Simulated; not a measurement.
# Magnetic state of Cr (Chromium) from several starts

Aim: find out whether Cr (Chromium) carries moments, and which collinear order costs least.

Main program and level: unnamed code; PBE; plane-wave spin-polarised DFT, collinear, PAW, self-consistent single point; PAW set soft_1.

This is a report of a sequence of runs, with most program output left out.

**1. The starting structure**

The structure is cubic, space group Im-3m (No. 229). Conventional cell: a = 2.884 Å, b = 2.884 Å, c = 2.884 Å, α = 90.00°, β = 90.00°, γ = 90.00°. Cr has 8 Cr at 2.50 Å nearest.

Structure file:

```cif
data_structure
_symmetry_space_group_name_H-M 'P 1'
_symmetry_Int_Tables_number 1
_cell_length_a 2.4975
_cell_length_b 2.4975
_cell_length_c 2.4975
_cell_angle_alpha 109.471
_cell_angle_beta 109.471
_cell_angle_gamma 109.471
_cell_volume 11.99
loop_
_atom_site_label
_atom_site_type_symbol
_atom_site_fract_x
_atom_site_fract_y
_atom_site_fract_z
_atom_site_occupancy
Cr1 Cr 0.00000 0.00000 0.00000 1
```

**2. Start 1: ferro +**

A self-consistent run from these starting moments shows which magnetic state they lead to.

All moments start parallel, the simplest order.

input.yaml

```yaml
crystal:
  lattice:
    - [-1.44195, 1.44195, 1.44195]
    - [1.44195, -1.44195, 1.44195]
    - [1.44195, 1.44195, -1.44195]
  atoms:
    - { symbol: Cr, position: [0.0, 0.0, 0.0], spin: 2.5 }
magnetization:
  spin_polarized: true
kpoints:
  mp_grid: { grid: [16, 16, 16] }
hamiltonian:
  xc: pbe
  pseudopotentials: { kind: paw, paw: { folder: soft_1 } }
scf:
  occupations: { method: fermi_dirac, width: 0.05 }
  lower_state_search: "off"
checkpoint:
  write: ground.run
  compress: false
  write_wavefunctions: false
  write_every: 100000
```

Run with:

```sh
> dft run input.yaml --threads 4 --pin off --max-ram 8192MiB --backend cpu --events-out ev --progress --plain --runs-dir out
```

It took 1.4 s on 4 threads of Arm Neoverse V1, shared host; peak memory 0.26 GiB; 4.8 s of CPU time.

The site moment vanishes on all atoms.

The run ends non-magnetic by the rule used here (no moment over 0.15 μB; the largest is 0.000).

**3. Start 2: antiferro q=(0,0,1/2) +−**

Wavevectors q are in fractions of the reciprocal vectors of the first cell as typed.

Opposed moments come next; the k mesh has the same density, so that energies compare.

The cell is doubled to 2 atoms to hold this order.

input.yaml, the sections that differ from step 2:

```yaml
crystal:
  lattice:
    - [-1.44195, 1.44195, 1.44195]
    - [1.44195, -1.44195, 1.44195]
    - [2.8839, 2.8839, -2.8839]
  atoms:
    - { symbol: Cr, position: [0.0, 0.0, 0.0], spin: 2.5 }
    - { symbol: Cr, position: [0.0, 0.0, 0.5], spin: -2.5 }
kpoints:
  mp_grid: { grid: [16, 16, 8] }
# magnetization, hamiltonian, scf, checkpoint: as in step 2
```

Wall time 5.3 s (4 threads); peak memory 0.45 GiB; 20 s of CPU time.

The site moment vanishes on all atoms.

The run ends non-magnetic by the rule used here (no moment over 0.15 μB; the largest is 0.000).

**4. Order 3, typed as antiferro q=(1/2,1/2,1/2) +−**

This order needs a doubled cell of 2 atoms.

This run holds the same structure in another cell (a 2.498 → 4.995 Å, b 2.498 → 2.884 Å, c 4.995 → 2.884 Å, α 109.5 → 90.0°, β 109.5 → 54.7°, γ 109.5 → 54.7°).

input.yaml, the sections that differ from step 3:

```yaml
crystal:
  lattice:
    - [-2.8839, 2.8839, 2.8839]
    - [0.0, 0.0, 2.8839]
    - [0.0, 2.8839, 0.0]
  atoms:
    - { symbol: Cr, position: [0.0, 0.0, 0.0], spin: 2.5 }
    - { symbol: Cr, position: [0.5, 0.0, 0.0], spin: -2.5 }
kpoints:
  mp_grid: { grid: [8, 16, 16] }
# magnetization, hamiltonian, scf, checkpoint: as in step 3
```

Elapsed: 1.4 s, on 4 threads; peak memory 0.31 GiB.

Site moment by atom:

```csv
atom,site moment (μB)
Cr1,1.13
Cr2,-1.13
```

The run ends antiferromagnetic, with moments up to 1.13 μB, 20.1 meV an atom below the first run in free energy.

**5. The states side by side**

Lowest of the starts tried; no proof of the ground state; «order kept» is no where a typed moment turned over or fell under 0.15 μB. Ranking, by row:

```csv
typed order,final state,order kept,energy over the lowest (meV an atom),energy (meV a magnetic atom),largest moment (μB),net moment (μB a cell),atoms
"antiferro q=(1/2,1/2,1/2) +-",antiferromagnetic,yes,0,0,1.131,0,2
"antiferro q=(0,0,1/2) +-",non-magnetic,no,20.15,20.15,0,0,2
ferro +,non-magnetic,no,20.15,20.15,0,0,1
```

**6. Summary of results**

- lowest state found: antiferromagnetic (typed antiferro q=(1/2,1/2,1/2) +−)
- largest site moment in that state: 1.13 μB
- net moment a cell in that state: 0 μB
- next state: non-magnetic, 20.1 meV a magnetic atom higher

What this shows: Of the runs that finished, the antiferromagnetic state from the start «antiferro q=(1/2,1/2,1/2) +−» lies lowest, with moments up to 1.13 μB, 20 meV a magnetic atom below the next, a non-magnetic state. That difference is the free energy gained by forming the moments at this smearing; at zero width it is larger. 2 of 3 starts lost or turned typed moments, so their energies belong to the state reached, not the one typed.

**Limits.** Only free energies at a smearing of 0.05 eV are compared; with states at the Fermi level the differences shift at zero width. Only 2 distinct end states were reached, which is no proof of the ground state: further patterns and wavevectors are not in the ranking. The cell is a database entry; whether it is the phase that this substance takes at low temperature was not checked, so the results belong to this structure alone. The program's own search for lower states was off in the run that this rests on.

[Logs and program files are shortened in this print: banners, set-up blocks, solver, clock and traceback lines can be left out without a mark of their own.]

[Logs are printed without paths, hosts, clocks, repeated set-up lines and the standing remarks that a program may print on its own settings, such as how far it seeks lower states.]

[Hosts, paths, dates, database ids (printed as entryN), source tags and the programs' standing remarks are cut or masked in the printed files.]

[Where a cell is said to come from a database of computed structures, the database is the Materials Project.]
